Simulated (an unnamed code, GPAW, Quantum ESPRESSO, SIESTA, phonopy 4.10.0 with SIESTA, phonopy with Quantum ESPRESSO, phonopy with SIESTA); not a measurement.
# ZrC (Fm-3m): bases and programs for finite displacements, part 2 of 2

Aim: the phonons of ZrC (Fm-3m) from the forces of several programs and bases.

Quantum ESPRESSO 7.5; DFT PBEsol, plane waves, GBRV ultrasoft pseudopotentials (first level; the others are named where they enter).

So far, highest frequency (cm⁻¹): step 5 (force constants by phonopy, Quantum ESPRESSO PBEsol (own …) 665.

The database entry behind the starting cell differs from later determinations by our own check (an axis about 0.7 % long against later determinations), so it need not match the best structure at ambient conditions.

## Step 7: Displaced cells, SIESTA PBEsol DZP (own cell)

Level of this step: DFT PBEsol, numerical atomic orbitals (DZP), PseudoDojo norm-conserving pseudopotentials converted to PSML (SIESTA).

Contents of forces.py:

```python
import os
import numpy as np
from ase.io import read, write
from ase.units import Rydberg
from ase.calculators.siesta import Siesta
from ase.calculators.siesta.parameters import Species
from glob import glob

def calculator(label):
    return Siesta(label='siesta', directory=label, command='mpirun -n 4 siesta < PREFIX.fdf > PREFIX.out', xc='PBEsol', basis_set='DZP',
                  energy_shift=0.02 * Rydberg, mesh_cutoff=800 * Rydberg, spin='non-polarized', pseudo_path=os.path.abspath('pseudo'), symlink_pseudos=True,
                  species=[Species(symbol=e, basis_set='DZP', pseudopotential=e + '.psml') for e in ['Zr', 'C']],
                  fdf_arguments={'kgrid.MonkhorstPack': ['7 0 0 0.0', '0 7 0 0.0', '0 0 7 0.0'], 'SCF.DM.Tolerance': 1e-6, 'MaxSCFIterations': 200, 'SCF.MustConverge': True,
                                 'ElectronicTemperature': '0.1 eV', 'SCF.Mixer.Weight': 0.2, 'SCF.Mixer.History': 8, 'Diag.ParallelOverK': True,
                                 'Grid.CellSampling': ['0.5 0.5 0.0', '0.5 0.0 0.5', '0.0 0.5 0.5']})

forces = []
for name in sorted(glob('POSCAR-*')):
    atoms = read(name, format='vasp')
    atoms.calc = calculator(name.replace('POSCAR', 'disp'))
    forces.append(atoms.get_forces())
    print(name, 'energy', round(atoms.get_potential_energy(), 6), 'eV  largest force', round(float(abs(forces[-1]).max()), 5), 'eV/A', flush=True)
np.save('forces.npy', np.array(forces))
```

Contents of POSCAR:

```
Zr C 
 1.0000000000000000
    -2.3259555000000005    0.0000000000000000    2.3259555000000005
     0.0000000000000000    2.3259555000000005    2.3259554999999992
    -2.3259555000000005    2.3259555000000018    0.0000000000000000
 Zr  C  
   1   1
Direct
  0.5000000000000001  0.5000000000000000  0.4999999999999999
 -0.0000000000000000  0.0000000000000000 -0.0000000000000000
```

Contents of displace.py:

```python
import phonopy
from phonopy.interface.calculator import read_crystal_structure, write_supercells_with_displacements

cell, info = read_crystal_structure('POSCAR', interface_mode='vasp')
ph = phonopy.Phonopy(cell, supercell_matrix=[2, 2, 2], primitive_matrix='P')
ph.generate_displacements(distance=0.03)
write_supercells_with_displacements('vasp', ph.supercell, ph.supercells_with_displacements)
ph.save('phonopy_disp.yaml')
print(len(ph.supercells_with_displacements), 'displaced supercells of', len(ph.supercell), 'atoms')
```

Command:

```sh
python displace.py
python forces.py
```

The log of the run:

```text
POSCAR-001 energy -12325.836655 eV  largest force 0.40159 eV/A
POSCAR-002 energy -12325.839264 eV  largest force 0.27802 eV/A
```

Worked out from the results:

- net force left over, by displaced cell: 1.30e-4, 3.80e-4 eV/Å

The largest force components lie between 0.28 and 0.40 eV/Å.

## Step 8: Force constants by phonopy, SIESTA PBEsol DZP (own cell)

Contents of phonons.py:

```python
import numpy as np
import phonopy

ph = phonopy.load('phonopy_disp.yaml', produce_fc=False, is_nac=False)
f = np.load('forces.npy')
ph.forces = f - f.mean(axis=1, keepdims=True)
ph.produce_force_constants()
ph.symmetrize_force_constants()
ph.run_mesh([2, 2, 2], is_gamma_center=True)
for q, w, x in zip(ph.mesh.qpoints, ph.mesh.weights, ph.mesh.frequencies):
    print('q', np.round(q, 4), 'weight', w, 'THz', np.round(x, 3))
ph.run_mesh([15, 15, 15], is_gamma_center=True)
ph.run_thermal_properties(temperatures=[100, 300], cutoff_frequency=0.05)
for t, F, S, C in zip(*ph.thermal_properties.thermal_properties):
    print(f'T {t:.0f} K  F {F:.3f} kJ/mol  S {S:.3f} J/K/mol  Cv {C:.3f} J/K/mol')
```

Command:

```sh
python phonons.py
```

The log of the run:

```text
q [0. 0. 0.] weight 1 THz [ 0.     0.     0.    13.963 13.963 13.963]
q [-0.5  0.   0. ] weight 4 THz [ 5.913  5.913 10.079 16.357 16.357 20.267]
q [-0.5 -0.5  0. ] weight 3 THz [ 6.511  6.511  8.209 14.611 14.611 16.589]
T 100 K  F 13.724 kJ/mol  S 5.057 J/K/mol  Cv 11.913 J/K/mol
T 300 K  F 10.016 kJ/mol  S 31.880 J/K/mol  Cv 37.070 J/K/mol
```

Worked out from the results:

| Property | Result |
| --- | --- |
| mean frequency | 386.1 cm⁻¹ |
| Debye temperature (second moment) | 781 K |
| logarithmic mean frequency | 346.4 cm⁻¹ |
| highest optical zone-centre mode (no LO-TO term) | 465.8 cm⁻¹ |
| lowest optical zone-centre mode | 465.8 cm⁻¹ |
| lowest mode on the q mesh (acoustic ones at the zone centre apart) | 197.2 cm⁻¹ |
| zero-point energy per atom | 71.8 meV |
| heat capacity at 300 K | 18.54 J/(mol atoms K) |
| vibrational entropy at 300 K | 15.95 J/(mol atoms K) |

No LO-TO term; unit eigenvectors of the mass-weighted matrix. The modes at Γ (shares of kinetic energy by element, %):

| mode | frequency (cm⁻¹) | symmetry | Zr % | C % |
| --- | --- | --- | --- | --- |
| 1 | 0.0 | T1u | 88 | 12 |
| 2 | 0.0 | T1u | 88 | 12 |
| 3 | 0.0 | T1u | 88 | 12 |
| 4 | 465.8 | T1u | 12 | 88 |
| 5 | 465.8 | T1u | 12 | 88 |
| 6 | 465.8 | T1u | 12 | 88 |

Frequencies (cm⁻¹) at each irreducible wavevector; negative means imaginary. Frequencies by wavevector:

| q (fractions) | star | mode 1 | mode 2 | mode 3 | mode 4 | mode 5 | mode 6 |
| --- | --- | --- | --- | --- | --- | --- | --- |
| 0 0 0 | 1 | 0 | 0 | 0 | 465.8 | 465.8 | 465.8 |
| -0.5 0 0 | 4 | 197.2 | 197.2 | 336.2 | 545.6 | 545.6 | 676 |
| -0.5 -0.5 0 | 3 | 217.2 | 217.2 | 273.8 | 487.4 | 487.4 | 553.4 |

Phonopy, no LO-TO term. The phonon branches at the labelled points (cm⁻¹):

| point | branch 1 | branch 2 | branch 3 | branch 4 | branch 5 | branch 6 |
| --- | --- | --- | --- | --- | --- | --- |
| Γ | 0 | 0 | 0 | 466 | 466 | 466 |
| halfway | 183 | 183 | 223 | 508 | 508 | 539 |
| X | 217 | 217 | 274 | 487 | 487 | 553 |
| halfway | 215 | 231 | 273 | 492 | 508 | 558 |
| U | 208 | 261 | 268 | 504 | 554 | 568 |
| jump to K | 208 | 261 | 268 | 504 | 554 | 568 |
| halfway | 157 | 204 | 260 | 502 | 538 | 584 |
| Γ | 0 | 0 | 0 | 466 | 466 | 466 |
| halfway | 150 | 150 | 247 | 504 | 504 | 576 |
| L | 197 | 197 | 336 | 546 | 546 | 676 |
| halfway | 203 | 229 | 307 | 526 | 550 | 625 |
| W | 231 | 257 | 257 | 522 | 555 | 555 |
| halfway | 224 | 232 | 271 | 505 | 515 | 560 |
| X | 217 | 217 | 274 | 487 | 487 | 553 |

The phonon branches as a text plot (rows in cm⁻¹):

```
    662 |                                      ******
    634 |                                     *      **
    606 |                   ****             *         *
    577 |                *****  *           *           **
    549 |      ***********    *****        *    *****************
    521 |    ****       * ****** * *      *  ***     **********
    493 |  ****  *********      *****   *****                 ***
    465 |***                       *******
    437 |
    408 |
    380 |
    352 |
    324 |                                      *******
    296 |                   ***               *       **
    268 |        ************  **            *          *********
    239 |       *      **    **  *          *         *** *****
    211 |     ** ************  ** *        *     *********    ***
    183 |    * **            *** *        *   ***
    155 |     *                 * **        **
    127 |   **                   ***     * *
     99 |  **                      **   ***
     70 |  *                        *** *
     42 | *                          **
     14 |*                             *
         Γ           X  U|K            Γ         L        W     X
```

The phonon density of states has structure finer than the step of the table below, so its rows give means over 25 cm⁻¹, whole bins alone (the curve runs from -10 to 705 cm⁻¹). Peaks (cm⁻¹: height): C 516.3: 0.0449; Zr 205.9: 0.0348, 273.4: 0.0212.

Phonopy on the run's constants, 21x21x21 mesh, Gaussian sigma 5.1 cm-1. Phonon density of states against wavenumber; means over each step; values in 1/cm⁻¹/cell:

| wavenumber (cm⁻¹) | C | Zr |
| --- | --- | --- |
| 25 | 5.6e-6 | 4.8e-5 |
| 50 | 2.8e-5 | 2.2e-4 |
| 75 | 5.6e-5 | 5.2e-4 |
| 100 | 1.1e-4 | 0.00117 |
| 125 | 1.6e-4 | 0.00227 |
| 150 | 2.2e-4 | 0.00463 |
| 175 | 2.7e-4 | 0.0112 |
| 200 | 2.5e-4 | 0.0301 |
| 225 | 1.5e-4 | 0.0228 |
| 250 | 8.1e-5 | 0.0134 |
| 275 | 6.0e-5 | 0.0176 |
| 300 | 2.9e-5 | 0.0106 |
| 325 | 5.3e-6 | 0.00391 |
| 350 | 0 | 1.3e-4 |
| 375 | 0 | 0 |
| 400 | 0 | 0 |
| 425 | 0 | 0 |
| 450 | 4.6e-5 | 6.0e-6 |
| 475 | 0.00300 | 2.4e-4 |
| 500 | 0.0233 | 5.2e-4 |
| 525 | 0.0330 | 3.5e-4 |
| 550 | 0.0248 | 1.5e-4 |
| 575 | 0.0139 | 7.3e-5 |
| 600 | 0.0102 | 4.7e-5 |
| 625 | 0.00617 | 2.0e-5 |
| 650 | 0.00336 | 4.6e-6 |
| 675 | 8.3e-4 | 0 |

Harmonic thermodynamic functions per atom, summed by phonopy over a mesh off the zone centre; melting is ignored. Thermodynamic functions:

| T (K) | F_vib (meV/atom) | S (J/mol-atom/K) | C_V (J/mol-atom/K) |
| --- | --- | --- | --- |
| 0 | 71.8 | 0 | 0 |
| 50 | 71.77 | 0.305 | 1.154 |
| 100 | 71.11 | 2.537 | 5.96 |
| 200 | 65.05 | 9.323 | 13.97 |
| 300 | 51.88 | 15.95 | 18.54 |
| 400 | 32.31 | 21.65 | 20.91 |
| 500 | 7.31 | 26.47 | 22.21 |
| 600 | -22.31 | 30.59 | 22.99 |
| 700 | -55.91 | 34.17 | 23.48 |
| 800 | -93 | 37.33 | 23.81 |
| 900 | -133.2 | 40.15 | 24.04 |
| 1000 | -176.1 | 42.69 | 24.2 |

The highest mode goes from 665 cm⁻¹ in the first level to 676 cm⁻¹, in a cell 1.1 % smaller, which alone would push it that way.

## Step 9: The two compared: Quantum ESPRESSO PBEsol GBRV ultrasoft 45 (own cell) and SIESTA PBEsol DZP (own cell)

Modes are matched by rank at each shared wavevector, so modes of unlike symmetry can be paired where their order differs.

Worked out from the results:

```
root-mean-square difference             : 14.34 cm⁻¹
largest difference                      : 22.57 cm⁻¹
root-mean-square difference on the path : 12 cm⁻¹
largest difference on the path          : 22.5 cm⁻¹
```

The 12 of 15 modes that differ most. Frequencies side by side:

| q (reciprocal lattice) | mode | Quantum ESPRESSO PBEsol GBRV ultrasoft 45 (own cell) (cm⁻¹) | SIESTA PBEsol DZP (own cell) (cm⁻¹) |
| --- | --- | --- | --- |
| 0 0 0 | 4 | 443.2 | 465.8 |
| 0 0 0 | 5 | 443.2 | 465.8 |
| 0 0 0 | 6 | 443.2 | 465.8 |
| -0.5 0 0 | 1 | 189.9 | 197.2 |
| -0.5 0 0 | 2 | 189.9 | 197.2 |
| -0.5 0 0 | 3 | 328.9 | 336.2 |
| -0.5 0 0 | 4 | 528.9 | 545.6 |
| -0.5 0 0 | 5 | 528.9 | 545.6 |
| -0.5 0 0 | 6 | 665.4 | 676 |
| -0.5 -0.5 0 | 4 | 470.3 | 487.4 |
| -0.5 -0.5 0 | 5 | 470.3 | 487.4 |
| -0.5 -0.5 0 | 6 | 543.8 | 553.4 |

Lines: Quantum ESPRESSO PBEsol GBRV ultrasoft 45 (own cell). The phonon branches at the labelled points (cm⁻¹):

| point | branch 1 | branch 2 | branch 3 | branch 4 | branch 5 | branch 6 |
| --- | --- | --- | --- | --- | --- | --- |
| Γ | 0 | 0 | 0 | 443 | 443 | 443 |
| halfway | 180 | 180 | 216 | 489 | 489 | 525 |
| X | 214 | 214 | 269 | 470 | 470 | 544 |
| halfway | 211 | 227 | 268 | 476 | 492 | 548 |
| U | 204 | 256 | 263 | 487 | 540 | 556 |
| K | 204 | 256 | 263 | 487 | 540 | 556 |
| halfway | 150 | 200 | 254 | 483 | 520 | 570 |
| Γ | 0 | 0 | 0 | 443 | 443 | 443 |
| halfway | 146 | 146 | 242 | 485 | 485 | 561 |
| L | 190 | 190 | 329 | 529 | 529 | 665 |
| halfway | 197 | 223 | 301 | 509 | 535 | 614 |
| W | 225 | 252 | 252 | 506 | 542 | 542 |
| halfway | 220 | 228 | 266 | 488 | 500 | 550 |
| X | 214 | 214 | 269 | 470 | 470 | 544 |

The same for SIESTA PBEsol DZP (own cell):

| point | branch 1 | branch 2 | branch 3 | branch 4 | branch 5 | branch 6 |
| --- | --- | --- | --- | --- | --- | --- |
| Γ | 0 | 0 | 0 | 466 | 466 | 466 |
| X | 217 | 217 | 274 | 487 | 487 | 553 |
| U | 208 | 261 | 268 | 504 | 554 | 568 |
| K | 208 | 261 | 268 | 504 | 554 | 568 |
| Γ | 0 | 0 | 0 | 466 | 466 | 466 |
| L | 197 | 197 | 336 | 546 | 546 | 676 |
| W | 231 | 257 | 257 | 522 | 555 | 555 |
| X | 217 | 217 | 274 | 487 | 487 | 553 |

The first set of phonon branches as a text plot (rows in cm⁻¹):

```
    662 |                                       *****
    634 |                                      *     *
    606 |                    **               *       *
    577 |                 ***  **            *         **
    549 |       **************** *          *         ***********
    521 |     **         *      * *        *   ********     **
    493 |    ******    *************     ** ***        ********
    465 |  ***     *****         ****   ****                   **
    437 |**                         *****
    408 |
    380 |
    352 |
    324 |                                       *****
    296 |                    *                **     ***
    268 |         *********** ***            *          ** ******
    239 |       **     ***  ***  *          *          *******
    211 |      * ***********   **          *        *************
    183 |     ***           ***  **       *   ********
    155 |    **                ** **        **
    127 |   **                   ***     * *
     99 |  **                      **   * *
     70 |  *                        *   **
     42 | *                          **
     14 |*                             *
         Γ           X   K             Γ         L        W     X
```

Differences on the mesh leave out the acoustic modes at Γ and count each listed wavevector once.

The largest difference on the solved modes is 22.6 cm⁻¹, 3.4 % of the first level's highest frequency, between 443 and 466 cm⁻¹ as paired by rank.

## Step 10: Displaced cells, GPAW LDA dzp

Atomic orbitals (dzp) on a grid make a smaller and less complete basis than plane waves.

This step: DFT LDA, scalar-relativistic, numerical atomic orbitals (dzp), GPAW PAW setups (GPAW 26.7.0).

Contents of forces.py:

```python
import os
import numpy as np
from ase.io import read, write
from gpaw import GPAW, FermiDirac
from glob import glob
from ase.parallel import parprint, world

def calculator(label):
    return GPAW(mode='lcao', basis='dzp', h=0.14, xc='LDA', kpts={'size': (7, 7, 7), 'gamma': True},
                occupations=FermiDirac(0.1), convergence={'density': 1e-7}, maxiter=200, txt=label + '.txt')

forces = []
for name in sorted(glob('POSCAR-*')):
    atoms = read(name, format='vasp')
    atoms.calc = calculator(name.replace('POSCAR', 'disp'))
    forces.append(atoms.get_forces())
    parprint(name, 'energy', round(atoms.get_potential_energy(), 6), 'eV  largest force', round(float(abs(forces[-1]).max()), 5), 'eV/A', flush=True)
if world.rank == 0:
    np.save('forces.npy', np.array(forces))
```

Contents of POSCAR:

```
Zr C 
 1.0000000000000000
    -2.3341907000000006    0.0000000000000000    2.3341907000000011
     0.0000000000000000    2.3341907000000011    2.3341907000000011
    -2.3341907000000006    2.3341907000000011    0.0000000000000000
 Zr  C  
   1   1
Direct
  0.4999999999999999  0.5000000000000001  0.4999999999999999
  0.0000000000000000  0.0000000000000000 -0.0000000000000000
```

displace.py is that of step 7.

Command:

```sh
python displace.py
mpirun -n 4 gpaw python forces.py
```

The log of the run:

```text
POSCAR-001 energy -158.975425 eV  largest force 0.38206 eV/A
```

The run was cut off at its time limit.

The time allotted to this level ran out, so this level gives no phonons.

## Step 11: All levels side by side

Results are set side by side.

No LO-TO term in any row. Ladder, by row:

| level | volume (Å³/atom) | highest (cm⁻¹) | mean of the real modes (cm⁻¹) | deepest imaginary point, path included (cm⁻¹; 0: none) | zero-point energy (eV/cell) | supercell |
| --- | --- | --- | --- | --- | --- | --- |
| Quantum ESPRESSO PBEsol GBRV ultrasoft 45 (own cell) | 12.72 | 665.4 | 375.7 | 0 | 0.1398 | 2x2x2 |
| SIESTA PBEsol DZP (own cell) | 12.58 | 676 | 386.1 | 0 | 0.1436 | 2x2x2 |

The highest mode spans 665.4 to 676.0 cm⁻¹ over the rows.

## Step 12: Results

```json
{
  "space group after relaxation": "Fm-3m",
  "highest optical zone-centre mode (no LO-TO term) (first level)": "443.2 cm⁻¹",
  "lowest mode on the q mesh (acoustic ones at the zone centre apart) (first level)": "189.9 cm⁻¹",
  "zero-point energy per atom (first level)": "69.9 meV",
  "heat capacity at 300 K (first level)": "18.8 J/(mol atoms K)",
  "highest frequency, Quantum ESPRESSO PBEsol GBRV ultrasoft 45 (own cell)": "665.4 cm⁻¹",
  "highest frequency, SIESTA PBEsol DZP (own cell)": "676 cm⁻¹"
}
```

**Reading.** Each in its own relaxed cell, SIESTA PBEsol DZP misses Quantum ESPRESSO PBEsol GBRV ultrasoft 45 by 2.2 % of its highest frequency (root mean square). With Quantum ESPRESSO PBEsol, ZrC is stable on the wavevectors solved, and its spectrum reaches 665 cm⁻¹. Where modes are paired by rank, a crossing of modes can hide larger changes than these shares show. No phonons were obtained from GPAW LDA dzp. These are harmonic frequencies at zero temperature: anharmonic shifts and linewidths and thermal expansion are left out. In a metal the frequencies hang on the k mesh and the smearing, most of all near Kohn anomalies. The unnamed code's run uses PAW files made for PBE under another functional. The q mesh stands for a supercell only 6.6 Å across, so branches between the solved wavevectors are rough. The electrons are smeared by 0.1 eV in the forces, which acts like an electron temperature; in a metal or semimetal, modes can move by several per cent with it and with the k mesh.

[Host names and launcher messages were left out of these logs when they were recorded.]

[Logs are printed without paths, hosts, clocks, repeated set-up lines and the standing remarks that a program may print on its own settings, such as how far it seeks lower states.]

[Hosts, paths, dates, database ids (printed as entryN), source tags and the programs' standing remarks are cut or masked in the printed files.]
